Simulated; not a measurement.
## EuPd2: which magnetic order is lowest

Aim: find out whether EuPd2 carries moments, and which collinear order costs least.

Main program and level: unnamed code; PBEsol with U = 6 eV on Eu f; plane-wave spin-polarised DFT, collinear, default PAW files, self-consistent single point.

## 1. Set-up

It takes space group Fd-3m (No. 227, cubic). Conventional cell: a = 7.771 Å, b = 7.771 Å, c = 7.771 Å, α = 90.00°, β = 90.00°, γ = 90.00°. Nearest to Eu lie 12 Pd at 3.22 Å and 4 Eu at 3.36 Å. Nearest to Pd lie 6 Pd at 2.75 Å and 6 Eu at 3.22 Å. Farther neighbours are not listed.

Coordinates:

```cif
data_structure
_symmetry_space_group_name_H-M 'Fd-3m:1'
_symmetry_Int_Tables_number 227
_cell_length_a 7.7710
_cell_length_b 7.7710
_cell_length_c 7.7710
_cell_angle_alpha 90.000
_cell_angle_beta 90.000
_cell_angle_gamma 90.000
_cell_volume 469.28
loop_
_atom_site_label
_atom_site_type_symbol
_atom_site_symmetry_multiplicity
_atom_site_Wyckoff_symbol
_atom_site_fract_x
_atom_site_fract_y
_atom_site_fract_z
_atom_site_occupancy
Eu1 Eu 8 b 0.25000 0.75000 0.25000 1
Pd1 Pd 16 c 0.87500 0.87500 0.12500 1
```

## 2. Run 1 (ferro ++)

The density is converged from the given moments; the state reached depends on that start.

All moments start parallel, the simplest order.

File input.yaml:

```yaml
crystal:
  lattice:
    - [0.0, 3.885494814, 3.885494814]
    - [3.885494814, 0.0, 3.885494814]
    - [3.885494814, 3.885494814, 0.0]
  atoms:
    - { symbol: Eu, position: [0.25, 0.25, 0.25], spin: 7.0 }
    - { symbol: Eu, position: [0.0, 0.0, 0.0], spin: 7.0 }
    - { symbol: Pd, position: [0.625, 0.625, 0.125] }
    - { symbol: Pd, position: [0.625, 0.125, 0.625] }
    - { symbol: Pd, position: [0.625, 0.625, 0.625] }
    - { symbol: Pd, position: [0.125, 0.625, 0.625] }
magnetization:
  spin_polarized: true
kpoints:
  mp_grid: { grid: [8, 8, 8] }
hamiltonian:
  xc: pbesol
  hubbard:
    sites: [{ species: Eu, l: f, u_eff: 6.0 }]
    projectors: ortho-atomic
scf:
  occupations: { method: fermi_dirac, width: 0.05 }
  lower_state_search: "off"
checkpoint:
  write: ground.run
  compress: false
  write_wavefunctions: false
  write_every: 100000
```

The run is started by

```bash
> dft run input.yaml --threads 4 --pin off --max-ram 15360MiB --backend cpu --events-out ev --progress --plain --runs-dir out
```

Numbers of over 12 decimals in the logs are rounded to 6 here.

The log of the run:

```text
Engine: dft, aarch64-unknown-linux-gnu
Pseudopotentials: kind: paw
Pseudopotential: Eu, paw, valence charge 17, recommended cutoff 420 eV (normal), Eu.paw
Pseudopotential: Pd, paw, valence charge 18, recommended cutoff 420 eV (normal), Pd.paw
Functional definition: PBEsol
  exchange = pbesol_x
  correlation = pbesol_c
Crystal: 6 atoms, lattice volume = 117.319 Å³
Basis set: ecut = 420 eV, 2277 PW (Γ)
Bands: 72, of which v1, the nominal top of the filled ones, is band 53 counted from 1 (52 counted from 0)
Symmetry: 48 space group operations
Space group: Fd-3m (ITA 227), of the structure as read, at distance tolerance 4.9e-5 Å
Magnetic group: BNS 227.128 (UNI 1630), of the structure as read, at distance tolerance 4.9e-5 Å
k-points: 29 of 512
Non-local potential: Eu, projectors of the file, l = 0: 3, l = 1: 2, l = 2: 2, l = 3: 3
Non-local potential: Pd, projectors of the file, l = 0: 2, l = 1: 2, l = 2: 2, l = 3: 1
PAW form: soft (Blöchl's): semilocal exchange-correlation on the pseudo side does not see the compensation charge
PAW frozen core: Eu, regenerated for the run's functional, and the local potential with it (the file was generated under x = pbe(κ = 0.804, μ = 0.219515), c = pbe(β = 0.066725))
PAW frozen core: Pd, regenerated for the run's functional, and the local potential with it (the file was generated under x = pbe(κ = 0.804, μ = 0.219515), c = pbe(β = 0.066725))
PAW one-centre angular grid: Eu, 590 points (default); XC on 64 Gauss nodes
PAW one-centre angular grid: Pd, 590 points (default); XC on 64 Gauss nodes
Initial density: superposition of atomic densities (chi_scale 0.1, normalization cell)
Starting moments: Σ|m| = 14 μB on 2 of 6 sites
Initial wavefunctions: pseudopotential atomic-orbital guess
Functional: x = pbesol(κ = 0.804, μ = 0.123457), c = pbesol(β = 0.046)
SCF iter   1: F=—  HF=-44973.181380 eV  |F-HF|=—  |Δ(HF+E_count)|=         —  Δρ=3.06e-1 (↑3.06e-1 ↓2.37e-1)  dr2=1.84e2  dr2_m=5.86e1  M=15.843 μB ∫|m|=16.985 μB  β_m=1.00  ethr=3.10e-3  ⟨swp⟩=6.0  Hψ=13853  notcnv=0  defer=8
preconditioner: auto → Kerker (q_TF=auto, 2.683 Å⁻¹)  [metal: Δε(μ)=0.002 eV  Ē_g=8.856 eV  σ=0.050 eV  W_gap=0.01  n_scr=50 (ndim 8)  ℏωp=28.7 eV  f_vac=0.000  D(μ)=8.18/eV (n_scr^D=88)]
spin=Collinear: Kerker preconditioning applied to the charge; magnetization (m = ρ↑ − ρ↓) channel mixes plain (no charge-response kernel on spin).
SCF iter   2: F=—  HF=-44942.596463 eV  |F-HF|=—  |Δ(HF+E_count)|=    3.06e1  Δρ=5.22e-2 (↑5.22e-2 ↓3.28e-2)  dr2=4.54e0  dr2_m=1.26e0  M=14.500 μB ∫|m|=15.226 μB  β_m=1.00  ethr=3.10e-3  ⟨swp⟩=4.2  Hψ=10468  notcnv=0  defer=365
SCF iter   3: F=—  HF=-44948.316549 eV  |F-HF|=—  |Δ(HF+E_count)|=    5.72e0  Δρ=2.50e-2 (↑2.50e-2 ↓1.46e-2)  dr2=1.25e0  dr2_m=9.29e-2  M=14.339 μB ∫|m|=14.920 μB  β_m=1.00  ethr=3.10e-3  ⟨swp⟩=2.9  Hψ=6557  notcnv=0  defer=407
SCF iter   4: F=—  HF=-44953.173491 eV  |F-HF|=—  |Δ(HF+E_count)|=    4.86e0  Δρ=2.07e-2 (↑2.07e-2 ↓7.91e-3)  dr2=7.33e-1  dr2_m=9.30e-2  M=14.172 μB ∫|m|=14.591 μB  β_m=0.30  ethr=1.18e-3  ⟨swp⟩=4.5  Hψ=11186  notcnv=0  defer=417
SCF iter   5: F=—  HF=-44956.336920 eV  |F-HF|=—  |Δ(HF+E_count)|=    3.16e0  Δρ=4.89e-3 (↑3.60e-3 ↓4.89e-3)  dr2=5.28e-2  dr2_m=8.67e-3  M=14.231 μB ∫|m|=14.679 μB  β_m=1.00  ethr=6.92e-4  ⟨swp⟩=3.9  Hψ=7117  notcnv=0  defer=423
SCF iter   6: F=—  HF=-44957.764432 eV  |F-HF|=—  |Δ(HF+E_count)|=    1.43e0  Δρ=2.60e-3 (↑2.60e-3 ↓2.44e-3)  dr2=3.75e-2  dr2_m=7.31e-4  M=14.225 μB ∫|m|=14.640 μB  β_m=1.00  ethr=4.98e-5  ⟨swp⟩=3.0  Hψ=8596  notcnv=0  defer=423
SCF iter   7: F=—  HF=-44958.412193 eV  |F-HF|=—  |Δ(HF+E_count)|=   6.48e-1  Δρ=2.34e-3 (↑2.34e-3 ↓8.73e-4)  dr2=2.46e-3  dr2_m=2.47e-3  M=14.207 μB ∫|m|=14.603 μB  β_m=0.30  ethr=3.53e-5  ⟨swp⟩=3.6  Hψ=7590  notcnv=0  defer=423
SCF iter   8: F=—  HF=-44958.674433 eV  |F-HF|=—  |Δ(HF+E_count)|=   2.62e-1  Δρ=2.34e-3 (↑2.34e-3 ↓8.36e-4)  dr2=2.19e-3  dr2_m=2.54e-3  M=14.202 μB ∫|m|=14.595 μB  β_m=0.30  ethr=2.32e-6  ⟨swp⟩=2.7  Hψ=8281  notcnv=0  defer=420
Mixer restart at iter 8: flushing history
spin-set hold released at iteration 8 (site moments contracting): the magnetisation degrees of freedom join the quasi-Newton model from the next iteration; the mixer history was flushed
SCF iter   9: F=—  HF=-44958.798740 eV  |F-HF|=—  |Δ(HF+E_count)|=   1.24e-1  Δρ=1.37e-3 (↑1.37e-3 ↓9.41e-4)  dr2=2.79e-4  dr2_m=1.37e-3  M=14.203 μB ∫|m|=14.594 μB  β_m=0.65  ethr=2.06e-6  ⟨swp⟩=2.3  Hψ=6328  notcnv=0  defer=420
SCF iter  10: F=—  HF=-44958.925578 eV  |F-HF|=—  |Δ(HF+E_count)|=   1.27e-1  Δρ=2.13e-3 (↑2.13e-3 ↓4.15e-4)  dr2=3.48e-3  dr2_m=1.64e-3  M=14.196 μB ∫|m|=14.575 μB  β_m=0.51  ethr=2.63e-7  ⟨swp⟩=3.9  Hψ=10411  notcnv=0  defer=420
SCF iter  11: F=—  HF=-44958.923824 eV  |F-HF|=—  |Δ(HF+E_count)|=   1.75e-3  Δρ=4.73e-4 (↑4.73e-4 ↓3.69e-4)  dr2=1.47e-5  dr2_m=1.89e-4  M=14.201 μB ∫|m|=14.582 μB  β_m=0.76  ethr=2.63e-7  ⟨swp⟩=3.0  Hψ=6954  notcnv=0  defer=420
SCF iter  12: F=—  HF=-44958.923944 eV  |F-HF|=—  |Δ(HF+E_count)|=   1.20e-4  Δρ=1.55e-4 (↑1.55e-4 ↓9.43e-5)  dr2=1.83e-5  dr2_m=1.46e-5  M=14.201 μB ∫|m|=14.581 μB  β_m=0.88  ethr=1.38e-8  ⟨swp⟩=2.5  Hψ=6840  notcnv=0  defer=420
SCF iter  13: F=—  HF=-44958.923949 eV  |F-HF|=—  |Δ(HF+E_count)|=   5.10e-6  Δρ=5.34e-5 (↑5.18e-5 ↓5.34e-5)  dr2=1.23e-5  dr2_m=2.45e-7  M=14.202 μB ∫|m|=14.581 μB  β_m=0.67  ethr=1.38e-8  ⟨swp⟩=2.2  Hψ=6592  notcnv=0  defer=420
SCF iter  14: F=-44958.923947 eV  HF=-44958.923947 eV  |F-HF|=1.13e-8  |Δ(HF+E_count)|=   2.28e-6  Δρ=4.96e-6 (↑4.96e-6 ↓4.85e-6)  dr2=9.46e-8  dr2_m=1.07e-8  M=14.202 μB ∫|m|=14.581 μB  ethr=9.43e-11  ⟨swp⟩=12.8  Hψ=22080  notcnv=0
SCF 1 converged in 14 iterations: F = -44958.923947 eV  dr2 = 9.46e-8
  greatest PAW one-centre occupation: 1.001 electrons in one spin orbital (limit 2), on the Eu atom at site 1 (counted from 0), in its partial waves of l = 0
SCF converged after 14 iterations
Magnetization: 14.2015 μB (60.1008 up, 45.8992 down)
Absolute magnetization: 14.5815 μB (∫|ρ↑−ρ↓|, with the PAW one-centre terms)
Spin contamination: 0.0740 ħ² per cell (⟨S²⟩ above its minimum at these occupations)
Per-site moments (μB) at R_I (Å): [(6.950897, 1.328944), (6.950897, 1.328944), (-0.042543, 1.133327), (-0.042543, 1.133327), (-0.042543, 1.133327), (-0.042543, 1.133327)]
Free energy (F): -44958.923947 eV
Harris-Foulkes:  -44958.923947 eV  (|F-HF|=1.13e-8)
Internal energy: -44958.897689 eV  (E = F + TS)
E sigma→0 (E₀):  -44958.910818 eV
Entropy (-TS):   -0.026258 eV (-4.376 meV/atom)
Fermi energy:    16.530444 eV
--- Per-component energies (eV) ---
  E_band       = -622.445999
  E_kinetic    = 2764.660555
  E_local      = -11742.970138  (includes V_loc(G=0)·N_el)
  E_nonlocal   = 1840.539064
  E_hartree    = 4793.575823
  E_xc         = -1024.027893
  E_vxc        = -1251.397850  (∫ρ·V_xc dr)
  E_hubbard    = 0.447535  (on-site DFT+U / exact-exchange correction)
  E_vhub       = -40.806692  (the Hubbard potential's part of the band-sum identity)
  E_paw        = -27322.590747  (= ΣΔE_a)
  E_vpaw       = -1779.607152  (= ΣTr[D̂ρ^β])
  E_aug_tail   = 0.000856  (compensation charges beyond the density's cutoff)
  E_ewald      = -14270.916503
  E_core_change = 2.383759  (= ΣΔE_core)
  E_smearing   = -0.026258  (= −TS)
  E_closure    = -0.000000  (closes the sum)
  Σ components = -44958.923947   (vs F -44958.923947, Δ=0.00e0)
Occupation matrices written to <dir>
```

Elapsed: 15 s, on 4 threads of Arm Neoverse V1, shared host; peak memory 0.79 GiB.

Site moment by atom:

```tsv
atom	site moment (μB)
Eu1	6.95
Eu2	6.95
Pd3	-0.04
Pd4	-0.04
Pd5	-0.04
Pd6	-0.04
```

The run ends ferromagnetic, with moments up to 6.95 μB.

## 3. Run 2 (antiferro +−)

Now an order with opposed moments, at the same cutoff and smearing.

input.yaml: that of step 2 with these lines changed.

```diff
@@ -7,3 +7,3 @@
     - { symbol: Eu, position: [0.25, 0.25, 0.25], spin: 7.0 }
-    - { symbol: Eu, position: [0.0, 0.0, 0.0], spin: 7.0 }
+    - { symbol: Eu, position: [0.0, 0.0, 0.0], spin: -7.0 }
     - { symbol: Pd, position: [0.625, 0.625, 0.125] }
```

The log of the run:

```text
[...]
Crystal: 6 atoms, lattice volume = 117.319 Å³
Basis set: ecut = 420 eV, 2277 PW (Γ)
Bands: 72, of which v1, the nominal top of the filled ones, is band 53 counted from 1 (52 counted from 0)
Symmetry: 24 space group operations
[...]
k-points: 29 of 512 (time reversal used)
[...]
Starting moments: Σ|m| = 14 μB on 2 of 6 sites
Starting magnetic order: antiferromagnet; an inversion exchanges its spin sublattices: spin-degenerate at every k-point
[...]
SCF iter   1: F=—  HF=-44973.372214 eV  |F-HF|=—  |Δ(HF+E_count)|=         —  Δρ=2.74e-1 (↑2.74e-1 ↓2.74e-1)  dr2=1.89e2  dr2_m=5.85e1  M=0.000 μB ∫|m|=15.712 μB  β_m=1.00  ethr=3.10e-3  ⟨swp⟩=5.2  Hψ=13493  notcnv=0  defer=189
[...]
SCF iter  12: F=-44958.877437 eV  HF=-44958.877437 eV  |F-HF|=4.35e-8  |Δ(HF+E_count)|=   3.94e-8  Δρ=3.50e-6 (↑3.37e-6 ↓3.50e-6)  dr2=7.24e-8  dr2_m=3.02e-9  M=0.000 μB ∫|m|=14.100 μB  ethr=9.43e-11  ⟨swp⟩=14.3  Hψ=21046  notcnv=0
SCF 1 converged in 12 iterations: F = -44958.877437 eV  dr2 = 7.24e-8
[...]
SCF converged after 12 iterations
Magnetization: 0.0000 μB (53.0000 up, 53.0000 down)
Absolute magnetization: 14.1047 μB (∫|ρ↑−ρ↓|, with the PAW one-centre terms)
[...]
Per-site moments (μB) at R_I (Å): [(6.904695, 1.328944), (-6.904695, 1.328944), (-3.248972661136901e-8, 1.133327), (-3.24897264145877e-8, 1.133327), (-3.2489726321068236e-8, 1.133327), (-3.248972692126072e-8, 1.133327)]
Free energy (F): -44958.877437 eV
[...]
Internal energy: -44958.851586 eV  (E = F + TS)
E sigma→0 (E₀):  -44958.864511 eV
Entropy (-TS):   -0.025850 eV (-4.308 meV/atom)
Fermi energy:    16.558647 eV
[...]
Occupation matrices written to <dir>
```

Elapsed: 19 s, on 4 threads; peak memory 0.76 GiB; 75 s of CPU time.

Site moment by atom:

```tsv
atom	site moment (μB)
Eu1	6.90
Eu2	-6.90
Pd3	0.00
Pd4	0.00
Pd5	0.00
Pd6	0.00
```

The run ends antiferromagnetic, with moments up to 6.90 μB, 7.75 meV an atom above the first run in free energy.

## 4. Start 3: antiferro q=(0,1/2,1/2) +−+−

Wavevectors q are in fractions of the reciprocal vectors of the first cell as typed.

This order needs a doubled cell of 12 atoms.

input.yaml, the sections that differ from step 3:

```yaml
crystal:
  lattice:
    - [0.0, 3.885494814, 3.885494814]
    - [7.770989628, 0.0, 7.770989628]
    - [7.770989628, 3.885494814, 3.885494814]
  atoms:
    - { symbol: Eu, position: [0.25, 0.0, 0.25], spin: 7.0 }
    - { symbol: Eu, position: [0.25, 0.5, 0.25], spin: -7.0 }
    - { symbol: Eu, position: [0.0, 0.0, 0.0], spin: 7.0 }
    - { symbol: Eu, position: [0.0, 0.5, 0.0], spin: -7.0 }
    - { symbol: Pd, position: [0.625, 0.25, 0.125] }
    - { symbol: Pd, position: [0.625, 0.75, 0.125] }
    - { symbol: Pd, position: [0.625, 0.75, 0.625] }
    - { symbol: Pd, position: [0.625, 0.25, 0.625] }
    - { symbol: Pd, position: [0.625, 0.0, 0.625] }
    - { symbol: Pd, position: [0.625, 0.5, 0.625] }
    - { symbol: Pd, position: [0.125, 0.0, 0.625] }
    - { symbol: Pd, position: [0.125, 0.5, 0.625] }
kpoints:
  mp_grid: { grid: [8, 4, 8] }
# magnetization, hamiltonian, scf, checkpoint: as in step 3
```

The log of the run:

```text
[...]
Free energy (F): -89917.786489 eV
[...]
Internal energy: -89917.735259 eV  (E = F + TS)
E sigma→0 (E₀):  -89917.760874 eV
Entropy (-TS):   -0.051229 eV (-4.269 meV/atom)
Fermi energy:    16.556619 eV
[...]
Occupation matrices written to <dir>
[key lines of the parts left out:]
SCF converged after 15 iterations
Magnetization: 0.0000 μB (106.0000 up, 106.0000 down)
```

Wall time 66 s (4 threads); peak memory 3.3 GiB.

Site moment by atom:

```tsv
atom	site moment (μB)
Eu1	6.92
Eu2	-6.92
Eu3	6.92
Eu4	-6.92
Pd5	0.00
Pd6	0.00
Pd7	0.00
Pd8	0.00
Pd9	0.01
Pd10	-0.01
Pd11	0.01
Pd12	-0.01
```

The run ends antiferromagnetic, with moments up to 6.92 μB, 5.12 meV an atom above the first run in free energy.

## 5. Run 4 (antiferro q=(0,0,1/2) +−+−)

A self-consistent run from these starting moments shows which magnetic state they lead to.

The cell is doubled to 12 atoms to hold this order.

This run holds the same structure in another cell (b 10.990 → 5.495 Å, c 9.517 → 10.990 Å, α 30.0 → 60.0°, β 54.7 → 60.0°).

input.yaml, the sections that differ from step 4:

```yaml
crystal:
  lattice:
    - [0.0, 3.885494814, 3.885494814]
    - [3.885494814, 0.0, 3.885494814]
    - [7.770989628, 7.770989628, 0.0]
  atoms:
    - { symbol: Eu, position: [0.25, 0.25, 0.125], spin: 7.0 }
    - { symbol: Eu, position: [0.25, 0.25, 0.625], spin: -7.0 }
    - { symbol: Eu, position: [0.0, 0.0, 0.0], spin: 7.0 }
    - { symbol: Eu, position: [0.0, 0.0, 0.5], spin: -7.0 }
    - { symbol: Pd, position: [0.625, 0.625, 0.0625] }
    - { symbol: Pd, position: [0.625, 0.625, 0.5625] }
    - { symbol: Pd, position: [0.625, 0.125, 0.3125] }
    - { symbol: Pd, position: [0.625, 0.125, 0.8125] }
    - { symbol: Pd, position: [0.625, 0.625, 0.3125] }
    - { symbol: Pd, position: [0.625, 0.625, 0.8125] }
    - { symbol: Pd, position: [0.125, 0.625, 0.3125] }
    - { symbol: Pd, position: [0.125, 0.625, 0.8125] }
kpoints:
  mp_grid: { grid: [8, 8, 4] }
# magnetization, hamiltonian, scf, checkpoint: as in step 4
```

The log of the run:

```text
[...]
Crystal: 12 atoms, lattice volume = 234.638 Å³
Basis set: ecut = 420 eV, 4553 PW (Γ)
Bands: 144, of which v1, the nominal top of the filled ones, is band 106 counted from 1 (105 counted from 0)
Symmetry: 12 space group operations
[...]
k-points: 35 of 256
[...]
Starting moments: Σ|m| = 28 μB on 4 of 12 sites
[...]
Free energy (F): -89917.800308 eV
[...]
Internal energy: -89917.749098 eV  (E = F + TS)
E sigma→0 (E₀):  -89917.774703 eV
Entropy (-TS):   -0.051209 eV (-4.267 meV/atom)
Fermi energy:    16.557237 eV
[...]
Occupation matrices written to <dir>
[key lines of the parts left out:]
SCF converged after 15 iterations
Magnetization: 0.0000 μB (106.0000 up, 106.0000 down)
```

The job ended after 64 s (4 threads; peak memory 2.4 GiB).

The run ends antiferromagnetic, with moments up to 6.93 μB, 3.97 meV an atom above the first run in free energy.

## 6. Start 5: antiferro q=(0,0,1/2) +−−+

The cell is doubled to 12 atoms to hold this order.

input.yaml: that of step 5 with these lines changed.

```diff
@@ -8,4 +8,4 @@
     - { symbol: Eu, position: [0.25, 0.25, 0.625], spin: -7.0 }
-    - { symbol: Eu, position: [0.0, 0.0, 0.0], spin: 7.0 }
-    - { symbol: Eu, position: [0.0, 0.0, 0.5], spin: -7.0 }
+    - { symbol: Eu, position: [0.0, 0.0, 0.0], spin: -7.0 }
+    - { symbol: Eu, position: [0.0, 0.0, 0.5], spin: 7.0 }
     - { symbol: Pd, position: [0.625, 0.625, 0.0625] }
```

The log of the run:

```text
[...]
Crystal: 12 atoms, lattice volume = 234.638 Å³
Basis set: ecut = 420 eV, 4553 PW (Γ)
Bands: 144, of which v1, the nominal top of the filled ones, is band 106 counted from 1 (105 counted from 0)
[... 1 set-up line as in the run before ...]
[...]
k-points: 35 of 256
[...]
Starting moments: Σ|m| = 28 μB on 4 of 12 sites
[...]
Free energy (F): -89917.777329 eV
[...]
Internal energy: -89917.725690 eV  (E = F + TS)
E sigma→0 (E₀):  -89917.751510 eV
Entropy (-TS):   -0.051638 eV (-4.303 meV/atom)
Fermi energy:    16.553242 eV
[...]
Occupation matrices written to <dir>
[key lines of the parts left out:]
SCF converged after 15 iterations
Magnetization: -0.0000 μB (106.0000 up, 106.0000 down)
```

The job ended after 62 s (4 threads; peak memory 2.4 GiB; 4.1 min of CPU time).

The run ends antiferromagnetic, with moments up to 6.91 μB, 5.88 meV an atom above the first run in free energy.

## 7. Energies of the orders

Lowest of the starts tried; no proof of the ground state. Ranking, by row:

```tsv
typed order	final state	order kept	energy over the lowest (meV an atom)	energy (meV a magnetic atom)	largest moment (μB)	net moment (μB a cell)	atoms
ferro ++	ferromagnetic	yes	0	0	6.951	14.2	6
antiferro q=(0,0,1/2) +-+-	antiferromagnetic	yes	3.965	11.9	6.929	0	12
antiferro q=(0,1/2,1/2) +-+-	antiferromagnetic	yes	5.117	15.35	6.921	0	12
antiferro q=(0,0,1/2) +--+	antiferromagnetic	yes	5.88	17.64	6.914	0	12
antiferro +-	antiferromagnetic	yes	7.752	23.25	6.905	0	6
```

## 8. Check by the couplings

Couplings from a run on the lowest state (constrained moments), the nearest shells, then any above a tenth of the largest J:

```tsv
pair	distance (Å)	mean J (meV)	range within the shell (meV)
Eu–Eu	3.36	2.27	0
Eu–Eu	5.49	0.173	0
Eu–Eu	6.44	0.214	0
Eu–Eu	7.77	0.0344	0
Eu–Eu	8.47	0.0140	0
Eu–Eu	9.52	0.0250	0
Eu–Eu	10.09	0.0222	0
```

With E = −Σ J e·e over ordered pairs, summed pair by pair out to 10.99 Å, the orders cost (meV a magnetic atom):

```tsv
typed order	self-consistent	from the couplings
ferro ++	0.0	0.0
antiferro q=(0,0,1/2) +-+-	11.9	12.1
antiferro q=(0,1/2,1/2) +-+-	15.4	15.8
antiferro q=(0,0,1/2) +--+	17.6	18.4
antiferro +-	23.3	24.4
```

## 9. Summary of results

| Item | Value |
| --- | --- |
| lowest state found | ferromagnetic (typed ferro ++) |
| largest site moment in that state | 6.95 μB |
| net moment a cell in that state | 14.2 μB |
| next state | antiferromagnetic, 11.9 meV a magnetic atom higher |

Of the runs that finished, the ferromagnetic state from the start «ferro ++» lies lowest, with moments up to 6.95 μB, 12 meV a magnetic atom below the next, an antiferromagnetic state. The moments on Eu change by no more than 1 % between the orders, so they keep their size. The couplings rank the orders as the self-consistent runs do; the largest miss is 1.11 meV, on an order at 23.3 meV.

To bear in mind: Only free energies at a smearing of 0.05 eV are compared; with states at the Fermi level the differences shift at zero width. Only 5 distinct end states were reached, which is no proof of the ground state: further patterns and wavevectors are not in the ranking. The cell is a computed entry of a database, at its computed volume; whether it is the phase that this substance takes at low temperature was not checked, so the results belong to this structure alone. The program's own search for lower states was off in the run that this rests on. The 4f shell is half filled, so it carries no orbital moment to first order.

[Logs and program files are shortened in this print: banners, set-up blocks, solver, clock and traceback lines can be left out without a mark of their own.]

[Logs are printed without paths, hosts, clocks, repeated set-up lines and the standing remarks that a program may print on its own settings, such as how far it seeks lower states.]

[Hosts, paths, dates, database ids (printed as entryN), source tags and the programs' standing remarks are cut or masked in the printed files.]

[Where a cell is said to come from a database of computed structures, the database is the Materials Project.]
